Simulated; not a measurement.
# Bands, cutoff and cost in G0W0 for TiO2 (P3_121), part 2 of 2

Aim: see how the G0W0 gap of TiO2 (P3_121) on LDA moves with empty bands and screening cutoff, and what each rung costs.

G0W0 on LDA, plane waves, PAW. Known limits of the many-body steps: not at the basis limit; coarse k mesh.

So far. Step 4 (683 empty bands, screening to 160 eV): Against the run with 6×6×2 mesh, 317 empty bands, screening to 96 eV, the gap moves by −0.003 eV.

## (5) Changing the k mesh: 3×3×2 mesh, 317 empty bands, screening to 96 eV

Only the mesh changes. It samples the long-range screening, which converges on its own terms. Bands and cutoff differ from the step before, so it is read against an earlier run that matches them.

input.yaml

```yaml
crystal:
  lattice:
    - [5.291, 0.0, 0.0]
    - [-2.6455, 4.5821404114, 0.0]
    - [0.0, 0.0, 6.133]
  atoms:
    - { symbol: Ti, position: [0.4584369692, 0.0, 0.3333333333] }
    - { symbol: Ti, position: [0.0, 0.4584369692, 0.6666666667] }
    - { symbol: Ti, position: [0.5415630308, 0.5415630308, 0.0] }
    - { symbol: O, position: [0.4119210658, 0.2878300503, 0.2237616203] }
    - { symbol: O, position: [0.7121699497, 0.1240910155, 0.5570949537] }
    - { symbol: O, position: [0.8759089845, 0.5880789342, 0.890428287] }
    - { symbol: O, position: [0.2878300503, 0.4119210658, 0.7762383797] }
    - { symbol: O, position: [0.1240910155, 0.7121699497, 0.4429050463] }
    - { symbol: O, position: [0.5880789342, 0.8759089845, 0.109571713] }
kpoints:
  mp_grid: { grid: [3, 3, 2] }
hamiltonian:
  xc: lda
scf:
  occupations: { method: fixed }
gw:
  n_empty_bands: 317
  ecut_chi: 96
  qp_bands: [v3, c3]
  qp_kpoints: band_edges
  screening: { model: contour_deformation }
```

On the command line:

```console
dft run input.yaml --threads 3 --pin off --max-ram 92160MiB --backend cuda --events-out ev --progress --plain --runs-dir out --devices 1 --max-vram 13GiB  # rebuilt from the run's record
```

Numbers of over 12 decimals in the logs are rounded to 6 here.

Output:

```text
GPUs: using 1 of 1 available (devices: 1).
[...]
GPU FFT provider: cuFFT
GPU libraries: cuBLAS 13.8.2, cuFFT 12.4.0, cuSOLVER 12.3.4
Crystal: 9 atoms, lattice volume = 148.689 Å³
Basis set: ecut = 420 eV, 2943 PW (Γ)
Bands: 45, of which v1, the nominal top of the filled ones, is band 36 counted from 1 (35 counted from 0)
Symmetry: 6 space group operations
[...]
k-points: 6 of 18 (time reversal used)
[...]
1    35      1.8456   -25.4237     4.5735   -20.4656  0.7191     1.4582     1.4610  root
[...]
5    36      1.6461   -25.3019     4.6164   -20.2685  0.7195     1.2257     1.2290  root
     5    37      6.4891   -13.9853    -6.4313   -22.3340  0.7206     8.4983     8.4065  root
     5    38      6.4891   -13.9853    -6.4313   -22.3340  0.7206     8.4983     8.4065  root
     5    39      6.5116   -14.1436    -6.6102   -22.7113  0.7184     8.5659     8.4691  root
[key lines of the parts left out:]
SCF converged after 8 iterations
Free energy (F): -10693.799215 eV
Fermi energy:    1.850905 eV
```

Elapsed: 8.8 s, on 1 × NVIDIA H100 80GB HBM3 (shared by 6 runs) with 3 threads of AMD EPYC 7R13 (Zen 3), shared host; peak memory 1.3 GiB; 15 s of CPU time.

Numbers from this step:

```yaml
bands_summed: 353
rpa_eps_infinity_on_this_mesh_eigenvalues: 3.717, 3.717, 4.128
plane_waves_in_the_screening_matrix: 315
g0w0_gap_on_the_mesh: 6.069 eV
k_of_the_valence_top: 0, 0, -0.5
k_of_the_conduction_bottom: 0, 0, -0.5
starting_gap_on_the_mesh: 3.721 eV
least_direct_g0w0_gap_on_the_computed_points: 6.069 eV
```

Against the run with 6×6×2 mesh, 317 empty bands, screening to 96 eV, the gap moves by +0.09 eV, while the start moved by +0.07 eV. A band edge is found at another k point on this mesh.

## (6) Changing the frequency model: 6×6×2 mesh, 317 empty bands, screening to 96 eV, plasmon pole

A plasmon pole stands in for the full frequency dependence of the screening; this run shows what that costs in accuracy.

Changes to input.yaml since step 5:

```diff
@@ -16,3 +16,3 @@
 kpoints:
-  mp_grid: { grid: [3, 3, 2] }
+  mp_grid: { grid: [6, 6, 2] }
 hamiltonian:
@@ -26,2 +26,2 @@
   qp_kpoints: band_edges
-  screening: { model: contour_deformation }
+  screening: { model: godby_needs }
```

Output:

```text
GPUs: using 1 of 1 available (devices: 1).
[...]
GPU FFT provider: cuFFT
GPU libraries: cuBLAS 13.8.2, cuFFT 12.4.0, cuSOLVER 12.3.4
Crystal: 9 atoms, lattice volume = 148.689 Å³
Basis set: ecut = 420 eV, 2943 PW (Γ)
Bands: 45, of which v1, the nominal top of the filled ones, is band 36 counted from 1 (35 counted from 0)
Symmetry: 6 space group operations
[...]
k-points: 14 of 72 (time reversal used)
[...]
1    35      1.8454   -25.3860     4.5787   -20.4655  0.7589     1.5028     1.5036  root
[...]
13    36      1.6460   -25.2799     4.6255   -20.2685  0.7597     1.2589     1.2601  root
    13    37      6.4894   -13.9982    -6.2176   -22.3339  0.7680     8.6438     8.6075  root
    13    38      6.4894   -13.9982    -6.2176   -22.3339  0.7680     8.6438     8.6075  root
    13    39      6.5119   -14.1577    -6.3826   -22.7112  0.7669     8.7211     8.6829  root
[key lines of the parts left out:]
SCF converged after 8 iterations
Free energy (F): -10693.799962 eV
Fermi energy:    1.918761 eV
```

Wall time 52 s (1 × NVIDIA H100 80GB HBM3 (shared by 6 runs) with 3 threads); peak memory 2.3 GiB; 1.9 min of CPU time.

This step gave:

- bands summed: 353
- plasmon-pole fit frequency: 25.84 eV
- RPA ε∞ on this mesh (eigenvalues): 3.703, 3.703, 4.128
- plane waves in the screening matrix: 315
- G0W0 gap on the mesh: 6.099 eV
- k of the valence top: 0, -0.5, 0
- k of the conduction bottom: 0, 0, -0.5
- starting gap on the mesh: 3.654 eV
- least direct G0W0 gap on the computed points: 6.175 eV

Against the run with 6×6×2 mesh, 317 empty bands, screening to 96 eV, the gap moves by +0.12 eV.

## (7) Changing the files: 6×6×2 mesh, 317 empty bands, screening to 96 eV, hard PAW files

Other atomic data (hard PAW) test the pseudisation: the cutoff goes from 420 to 930 eV, with the same valence electrons.

Changes to input.yaml since step 6:

```diff
@@ -19,2 +19,3 @@
   xc: lda
+  pseudopotentials: { kind: paw, source: dft }
 scf:
@@ -26,2 +27,2 @@
   qp_kpoints: band_edges
-  screening: { model: godby_needs }
+  screening: { model: contour_deformation }
```

Output:

```text
GPUs: using 1 of 1 available (devices: 1).
[...]
GPU FFT provider: cuFFT
GPU libraries: cuBLAS 13.8.2, cuFFT 12.4.0, cuSOLVER 12.3.4
Crystal: 9 atoms, lattice volume = 148.689 Å³
Basis set: ecut = 930 eV, 9589 PW (Γ)
Bands: 45, of which v1, the nominal top of the filled ones, is band 36 counted from 1 (35 counted from 0)
Symmetry: 6 space group operations
[...]
k-points: 14 of 72 (time reversal used)
[...]
1    35      1.7979   -25.3864     4.5380   -20.4678  0.7196     1.4147     1.4174  root
[...]
13    36      1.5996   -25.2790     4.5945   -20.2680  0.7199     1.1797     1.1831  root
    13    37      6.4427   -13.9800    -6.4159   -22.3045  0.7208     8.4416     8.3513  root
    13    38      6.4427   -13.9800    -6.4159   -22.3045  0.7208     8.4416     8.3513  root
    13    39      6.4667   -14.1384    -6.5947   -22.6818  0.7186     8.5107     8.4154  root
[key lines of the parts left out:]
SCF converged after 9 iterations
Free energy (F): -10694.107572 eV
Fermi energy:    1.871564 eV
```

It took 78 s on 1 × NVIDIA H100 80GB HBM3 (shared by 6 runs) with 3 threads; peak memory 2.3 GiB; 1.9 min of CPU time.

Numbers from this step:

- bands summed: 353
- RPA ε∞ on this mesh (eigenvalues): 3.704, 3.704, 4.129
- plane waves in the screening matrix: 315
- G0W0 gap on the mesh: 5.982 eV
- k of the valence top: 0, -0.5, 0
- k of the conduction bottom: 0, 0, -0.5
- starting gap on the mesh: 3.653 eV
- least direct G0W0 gap on the computed points: 6.057 eV

Against the run with 6×6×2 mesh, 317 empty bands, screening to 96 eV, the gap moves by −0.001 eV.

## (8) Convergence and cost

Times are wall times on 1 × NVIDIA H100 80GB HBM3 (shared by 6 runs) with 3 threads of AMD EPYC 7R13 (Zen 3), shared host, good to a factor of about two.

```csv
mesh,files,frequency,bands summed,cutoff (eV),start (eV),G0W0 (eV),time,host memory (GiB)
6×6×2,default PAW,contour deformation,148,48,3.654,6.262,13 s,1.2
6×6×2,default PAW,contour deformation,353,96,3.654,5.983,38 s,1.6
6×6×2,default PAW,contour deformation,719,160,3.654,5.981,2.3 min,2.6
3×3×2,default PAW,contour deformation,353,96,3.721,6.069,8.8 s,1.3
6×6×2,default PAW,plasmon pole,353,96,3.654,6.099,52 s,2.3
6×6×2,hard PAW,contour deformation,353,96,3.653,5.982,78 s,2.3
```

The parts of the quasiparticle energy at the two band edges (eV; QP = start + Σx + Σc − Vxc):

```csv
run,edge,start,Σx,Σc,Vxc,Z,QP
148 bands,valence top,1.92,-25.40,4.70,-20.49,0.73,1.72
148 bands,conduction bottom,5.57,-13.30,-6.07,-21.77,0.74,7.98
353 bands,valence top,1.92,-25.40,4.53,-20.49,0.72,1.54
353 bands,conduction bottom,5.57,-13.30,-6.52,-21.77,0.73,7.53
719 bands,valence top,1.92,-25.40,4.30,-20.49,0.72,1.31
719 bands,conduction bottom,5.57,-13.30,-6.76,-21.77,0.73,7.29
```

## (9) Outcome

| Item | Value |
| --- | --- |
| 148 bands, 48 eV | 6.262 eV |
| 353 bands, 96 eV | 5.983 eV |
| 719 bands, 160 eV | 5.981 eV |
| estimated limit in bands and cutoff | 5.98 eV |
| mesh and start | 6×6×2, LDA |

What this shows: A line in one over the bands through the two highest rungs gives 5.98 eV, −0.003 eV from the top rung; the pair below gives 5.78 eV, so the series converges faster than that law. The rungs stand 0.28 eV (148 bands), 0.01 eV (353 bands) and 0.00 eV (719 bands) from it. From 148 to 719 bands the gap moves by −0.28 eV while the time grows 10-fold. Σc changes by −0.41 eV at the valence top and −0.69 eV at the conduction bottom, so the levels themselves move more than the gap between them. On the 3×3×2 mesh in place of 6×6×2 the gap differs by +0.09 eV, of which +0.07 eV is already in the start. The plasmon-pole model gives +0.12 eV against contour deformation, 5 % of the correction, and saved no time in this program. Hard PAW files move the gap by −0.001 eV at equal bands and cutoff, −0.001 eV of it in the start. The cheapest rung within 0.1 eV of this estimate is that with 353 bands (38 s). The 6×6×2 mesh is coarse for this cell (its supercell is 12 Å along the shortest edge). The RPA ε∞ on it, from the LDA start, is 3.67 and 4.09; such meshes misread the long-range screening, most where the gap is narrow.

[Paths, hosts, dates, memory and timing lines, banners, echoed tables and standing remarks are left out of the program output.]

[Logs are printed without paths, hosts, clocks, repeated set-up lines and the standing remarks that a program may print on its own settings, such as how far it seeks lower states.]

[Runs of the session that timed out or met a known fault of the program may be left out.]

[Cells called generated may have been cut or substituted from an entry of the Crystallography Open Database or the Materials Project.]

[Hosts, paths, dates, database ids (printed as entryN), source tags and the programs' standing remarks are cut or masked in the printed files.]
